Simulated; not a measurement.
## Ag3SI (Pm-3m): following an unstable mode

Which phase does Ag3SI (Pm-3m) fall into along its unstable mode, and how much energy does it gain?

Main program and level: unnamed code; DFT PBEsol, scalar-relativistic, plane waves, PAW; PAW set soft_1.

This is a report of a sequence of runs, with most program output left out.

**1. Starting point**

Symmetry: Pm-3m, No. 221, cubic system. The conventional cell has a = 4.869 Å, b = 4.869 Å, c = 4.869 Å, α = 90.00°, β = 90.00°, γ = 90.00°. Nearest to Ag lie 2 S at 2.43 Å and 4 I at 3.44 Å and 8 Ag at 3.44 Å. Nearest to S lie 6 Ag at 2.43 Å. Nearest to I lie 12 Ag at 3.44 Å. Farther neighbours and most contacts between anions are not listed.

**2. The dispersion**

The cell comes from relaxations at this level that are not shown. Stability and thermal properties need the whole zone. Linear response on a 2×2×2 q mesh gives force constants as far as a supercell of that size would, and the tensors from the zone-centre run are typed in so that the long-range dipole term is interpolated apart.

The input, input.yaml:

```yaml
crystal:
  lattice:
    - [4.8693896485, 0.0, 0.0]
    - [0.0, 4.8693896485, 0.0]
    - [0.0, 0.0, 4.8693896485]
  atoms:
    - { symbol: Ag, position: [0.5, 0.5, 0.0] }
    - { symbol: Ag, position: [0.0, 0.5, 0.5] }
    - { symbol: Ag, position: [0.5, 0.0, 0.5] }
    - { symbol: S, position: [0.5, 0.5, 0.5] }
    - { symbol: I, position: [0.0, 0.0, 0.0] }
kpoints:
  mp_grid: { grid: [8, 8, 8] }
hamiltonian:
  xc: pbesol
  pseudopotentials: { kind: paw, paw: { folder: soft_1 }, xc_functional: pbe }
scf:
  occupations: { method: fixed }
output:
  eigenvalues: true
phonons:
  method: dfpt
  qmesh: [2, 2, 2]
  temperatures: { t_max: 1000, t_step: 50 }
  qpath:
    path:
      - [[0.0, 0.0, 0.0], [0.0, 0.5, 0.0], [0.5, 0.5, 0.0], [0.0, 0.0, 0.0], [0.5, 0.5, 0.5], [0.0, 0.5, 0.0]]
      - [[0.5, 0.5, 0.5], [0.5, 0.5, 0.0]]
    npoints: 10
  non_analytic_term:
    high_frequency_dielectric_tensor: [[8.9292, 0.0, 0.0], [0.0, 8.9292, 0.0], [0.0, 0.0, 8.9292]]
    born_effective_charges:
      - { species: Ag, tensor: [[1.3068, 0.0, 0.0], [0.0, 1.3068, 0.0], [0.0, 0.0, 1.2488]] }
      - { species: Ag, tensor: [[1.2488, 0.0, 0.0], [0.0, 1.3068, 0.0], [0.0, 0.0, 1.3068]] }
      - { species: Ag, tensor: [[1.3068, 0.0, 0.0], [0.0, 1.2488, 0.0], [0.0, 0.0, 1.3068]] }
      - { species: S, tensor: [[-1.521, 0.0, 0.0], [0.0, -1.521, 0.0], [0.0, 0.0, -1.521]] }
      - { species: I, tensor: [[-2.3413, 0.0, 0.0], [0.0, -2.3413, 0.0], [0.0, 0.0, -2.3413]] }
    source: "zone-centre run at this cell"
```

On the command line:

```bash
$ dft run input.yaml --threads 4 --pin off --max-ram 10240MiB --backend cpu --events-out ev --progress --plain --runs-dir out
```

Elapsed: 6.4 min, on 4 threads of Arm Neoverse V2, shared host; peak memory 1.8 GiB.

Numbers from this step:

```
gap on the k-mesh                                       : 0.7124 eV
volume per atom                                         : 23.09 Å³
sum-rule residual before enforcement                    : 5.13e-5 eV/Å²
lowest frequency on the path                            : -73.09 cm⁻¹
point group                                             : m-3m
highest frequency on the path or at a solved wavevector : 312.4 cm⁻¹
highest optical mode at the zone centre (no LO-TO term) : 306.5 cm⁻¹
lowest optical zone-centre mode                         : -73.09 cm⁻¹
lowest mode on the q mesh (acoustic modes at Γ apart)   : -73.09 cm⁻¹
```

Frequencies (cm⁻¹) solved at each irreducible wavevector; negative means imaginary. Frequencies by wavevector, by row:

```
q in reciprocal lattice units  star  mode 1  mode 2  mode 3  mode 4  mode 13  mode 14  mode 15
                        0 0 0     1   -73.1   -73.1   -73.1   -50.7    306.5    306.5    306.5
                     0 0 -0.5     3   -63.6   -63.6   -48.3   -40.7    267.9    308.4    308.4
                  0 -0.5 -0.5     3   -51.4   -48.2   -48.2   -39.7    252.7    252.7    305.6
               -0.5 -0.5 -0.5     1   -38.5   -38.5   -38.5   -36.9    258.9    258.9    258.9
```

Interpolated from a 2×2×2 q mesh, with the LO-TO term (at Γ the limit along the path; where Γ stands inside the path, tables give the limit on arrival). The phonon branches at the labelled points (cm⁻¹):

```
    point  branch 1  branch 2  branch 3  branch 4  branch 12  branch 13  branch 14  branch 15
        Γ       -73       -73       -66       -51         63        306        306        312
  halfway       -68       -68       -50       -48         93        295        308        308
        X       -64       -64       -48       -41        153        268        308        308
  halfway       -59       -51       -47       -41        152        260        287        307
        M       -51       -48       -48       -40        156        253        253        306
  halfway       -64       -50       -48       -48         94        288        292        307
        Γ       -73       -73       -66       -51         63        306        306        312
  halfway       -47       -47       -46       -42         98        287        287        291
        R       -38       -38       -38       -37        159        259        259        259
  halfway       -46       -45       -44       -42        152        258        286        288
        X       -64       -64       -48       -41        153        268        308        308
jump to R       -38       -38       -38       -37        159        259        259        259
  halfway       -43       -43       -39       -38        156        256        256        287
        M       -51       -48       -48       -40        156        253        253        306
```

Symmetry leaves 4 wavevectors to solve. The lowest mode among them, the acoustic zeros apart, lies at Γ and is imaginary, 73.1i cm⁻¹, so the energy falls along it.

**3. The mode frozen in, largest atomic shift 0 Å**

The mode followed lies at Γ with frequency 73.1i cm⁻¹ and is 3-fold degenerate, the softest among the wavevectors solved. At small amplitude the distorted cell has space group no. 160 by a symmetry search on the positions. The undistorted cell that holds it gives the zero of energy on the same k mesh.

input.yaml, the sections that differ from step 2:

```yaml
scf:
  occupations: { method: gaussian, width: 0.02 }
output:
  forces: true
  stress: true
  eigenvalues: true
# crystal, kpoints, hamiltonian: as in step 2
# phonons: removed
```

The job ended after 3.1 s (4 threads; peak memory 0.5 GiB).

Numbers from this step:

- pressure: 0.003819 GPa
- energy from the undistorted cell: 0 meV/atom

At this level the gap is 0.71 eV on the k-mesh of the self-consistent run, which can miss the band edges.

**4. The mode frozen in, largest atomic shift 0.45 Å**

The atoms are moved along the unstable eigenvector, the largest shift by 0.45 Å, with the cell fixed.

input.yaml, the sections that differ from step 3:

```yaml
crystal:
  lattice:
    - [4.8693896485, 0.0, 0.0]
    - [0.0, 4.8693896485, 0.0]
    - [0.0, 0.0, 4.8693896485]
  atoms:
    - { symbol: Ag, position: [0.4659902385, 0.5340097615, -0.0435907074] }
    - { symbol: Ag, position: [0.0435907074, 0.5340097615, 0.5340097615] }
    - { symbol: Ag, position: [0.4659902385, -0.0435907074, 0.5340097615] }
    - { symbol: S, position: [0.5533552745, 0.4466447255, 0.4466447255] }
    - { symbol: I, position: [0.0072851828, -0.0072851828, -0.0072851828] }
# kpoints, hamiltonian, scf, output: as in step 3
```

Wall time 8.5 s (4 threads); peak memory 0.55 GiB.

This step gave:

```yaml
pressure: -1.654 GPa
gap_on_the_k_mesh: 0.6836 eV
energy_from_the_undistorted_cell: -45.15 meV/atom
```

The energy, extrapolated to zero smearing, is -45.15 meV/atom against the undistorted cell.

The run ends at a pressure of -1.65 GPa, with forces up to 0.14 eV/Å.

**5. Energy along the mode, all amplitudes (two of the runs are shown above)**

An imaginary frequency means negative curvature, so the energy should fall and then rise again as anharmonic terms take over.

This step gave:

```yaml
depth_at_the_lowest_point_sampled: 45.15 meV/atom
largest_atomic_shift_at_that_point: 0.45 Å
```

The energy from the parent by largest atomic shift:

```
largest atomic shift (Å)  energy from the parent (meV/atom)
                   0.000                                  0
                   0.040                             -0.608
                   0.080                              -2.40
                   0.140                              -7.14
                   0.220                              -16.5
                   0.320                              -30.5
                   0.450                              -45.1
                   0.600                              -37.8
```

Displacement at unit largest shift by atom:

```csv
atom,x (Å),y (Å),z (Å),size
Ag1,-0.368,0.368,-0.472,0.703
Ag2,0.472,0.368,0.368,0.703
Ag3,-0.368,-0.472,0.368,0.703
S4,0.577,-0.577,-0.577,0.999
I5,0.079,-0.079,-0.079,0.137
```

The lowest of the steps tried is at 0.45 Å, 45.1 meV/atom below the parent; the bottom of the well need not coincide with a step.

**6. Relaxing from the distorted cell**

Starting from the lowest point found, all atoms and the cell are let go, so that strain and other modes of the same symmetry can join in.

input.yaml: that of step 4 with these lines changed.

```diff
@@ -17,3 +17,3 @@
 scf:
-  occupations: { method: gaussian, width: 0.02 }
+  occupations: { method: fixed }
 output:
@@ -22 +22,6 @@
   eigenvalues: true
+relax:
+  adjacent_minimum: "off"
+  f_tol: 0.002
+  max_steps: 120
+  cell: { stress_tol: 0.03 }
```

Elapsed: 69 s, on 4 threads; peak memory 0.59 GiB; 4.5 min of CPU time.

The steps of the relaxation:

```
step  energy less that of the first step (eV)  largest force component (eV/Å)  pressure (GPa)  volume (Å³)
   1                                   0.0000                          0.0869           -1.65       115.46
   2                                  -0.0266                          0.1123            0.24       111.83
   3                                  -0.0294                          0.0708            0.09       111.90
   4                                  -0.0326                          0.0091            0.02       111.71
   5                                  -0.0326                          0.0035            0.00       111.79
   6                                  -0.0326                          0.0042            0.01       111.75
   7                                  -0.0326                          0.0001            0.00       111.77
  8*                                  -0.0315                          0.0002            0.00       111.77
```

Relaxation steps marked * repeat the geometry before them on a plane-wave basis chosen anew for their cell, so energy and pressure can jump there.

Forces are held to the 6 operations that the run works with; a distortion that breaks them can't arise in this run.

```
conventional cell, symmetrised  before  after  change
                         a (Å)   6.886  6.852  -0.5 %
                         b (Å)   6.886  6.852  -0.5 %
                         c (Å)   8.434  8.246  -2.2 %
              volume (Å³/atom)   23.09  22.35  -3.2 %
```

The atoms that moved most (Å, as changes of fractional coordinates times the final cell):

| atom | dx | dy | dz | length |
| --- | --- | --- | --- | --- |
| S4 | 0.042 | -0.042 | -0.042 | 0.073 |
| Ag3 | -0.031 | -0.016 | 0.031 | 0.047 |
| Ag2 | 0.016 | 0.031 | 0.031 | 0.047 |
| Ag1 | -0.031 | 0.031 | -0.016 | 0.047 |
| I5 | 0.004 | -0.004 | -0.004 | 0.007 |

The relaxed structure:

```xyz
5
Lattice="4.8171 0.0281 0.0281 0.0281 4.8171 -0.0281 0.0281 -0.0281 4.8171" Properties=species:S:1:pos:R:3 pbc="T T T"
Ag    2.2274    2.6177   -0.2279
Ag    0.2560    2.5896    2.5896
Ag    2.2274   -0.2279    2.6177
S     2.7328    2.1123    2.1123
I     0.0385   -0.0385   -0.0385
```

This step gave:

```
pressure          : 0.003338 GPa
gap on the k-mesh : 0.7421 eV
volume per atom   : 22.35 Å³
```

The distorted start has space group R3m; the relaxation ends in R3m.

**7. The new phase in its own primitive cell**

The relaxed structure is symmetrised, reduced to its primitive cell and relaxed tightly, as its phonons need.

input.yaml, the sections that differ from step 6:

```yaml
crystal:
  lattice:
    - [3.4260392525, 1.9780246847, 2.7487341745]
    - [-3.4260392525, 1.9780246847, 2.7487341745]
    - [0.0, -3.9560493694, 2.7487341745]
  atoms:
    - { symbol: Ag, position: [0.4595278751, 0.0468400917, 0.4595278751] }
    - { symbol: Ag, position: [0.4595278751, 0.4595278751, 0.0468400917] }
    - { symbol: Ag, position: [0.0468400917, 0.4595278751, 0.4595278751] }
    - { symbol: S, position: [0.5622212252, 0.5622212252, 0.5622212252] }
    - { symbol: I, position: [0.0080945747, 0.0080945747, 0.0080945747] }
kpoints:
  mp_grid: { grid: [9, 9, 9] }
relax:
  adjacent_minimum: "off"
  f_tol: 0.001
  max_steps: 60
  cell: { stress_tol: 0.01 }
# hamiltonian, scf, output: as in step 6
```

Run time: 26 s. Hardware: 4 threads; peak memory 0.64 GiB.

Little changed from the start: no atom moved by 0.005 Å and no cell edge by 0.1 %.

This step gave:

* pressure: 0.003373 GPa
* gap on the k-mesh: 0.7407 eV
* direct gap on mesh: 1.345 eV

The largest force component left is 0.28 meV/Å and the pressure is 0.003 GPa, within the tolerances set. The cell now holds 22.35 Å³/atom.

**8. Modes of the new phase, k-mesh 9×9×9**

A relaxed structure may still be a saddle point, so its zone-centre modes are computed. The response to a homogeneous field gives the Born charges and the dielectric tensor, and its change with displacement the Raman tensors.

input.yaml: that of step 7 with these lines changed.

```diff
@@ -19,9 +19,7 @@
 output:
-  forces: true
-  stress: true
   eigenvalues: true
-relax:
-  adjacent_minimum: "off"
-  f_tol: 0.001
-  max_steps: 60
-  cell: { stress_tol: 0.01 }
+phonons:
+  method: dfpt
+  dielectric: true
+  rigid_motions: translations
+  raman: true
```

Elapsed: 22 min, on 4 threads; peak memory 6.1 GiB.

The run was cut off at the time limit after its SCF cycle had converged; no result of it is taken.

The program's message: “Warning:”

**9. Outcome**

| Property | Result |
| --- | --- |
| unstable mode of the parent | q = (0, 0, 0), 73i cm⁻¹ |
| depth at the lowest point sampled | 45.1 meV/atom |
| largest atomic shift at that point | 0.45 Å |
| space group reached (within 0.01 Å) | R3m |
| energy gained over the parent (first relaxation, on the mesh of the frozen mode) | 51.5 meV/atom |
| volume per atom, phase reached | 22.4 Å³ |
| gap on the k-mesh, phase reached | 0.741 eV |

Along this mode the structure falls into R3m, 51.5 meV/atom below the parent. At the parent's cell the well is 45.15 meV/atom deep on the steps tried, with its lowest point at a shift of 0.45 Å. Relaxing atoms and cell changes the gain by +6.30 meV/atom against the lowest step (energies at zero smearing). The modes of the phase reached were not computed on this path. Of the 3 patterns followed to their end from this parent, this one ends 12.3 meV/atom above the lowest, P4mm. Each path keeps the symmetry of its pattern, so a lower phase may lie along a pattern not tried. Spin-orbit coupling is left out, which can matter for the heavy elements here. The PAW files were made for PBE and serve the other functionals too.

[Logs are printed without paths, hosts, clocks, repeated set-up lines and the standing remarks that a program may print on its own settings, such as how far it seeks lower states.]

[Hosts, paths, dates, database ids (printed as entryN), source tags and the programs' standing remarks are cut or masked in the printed files.]
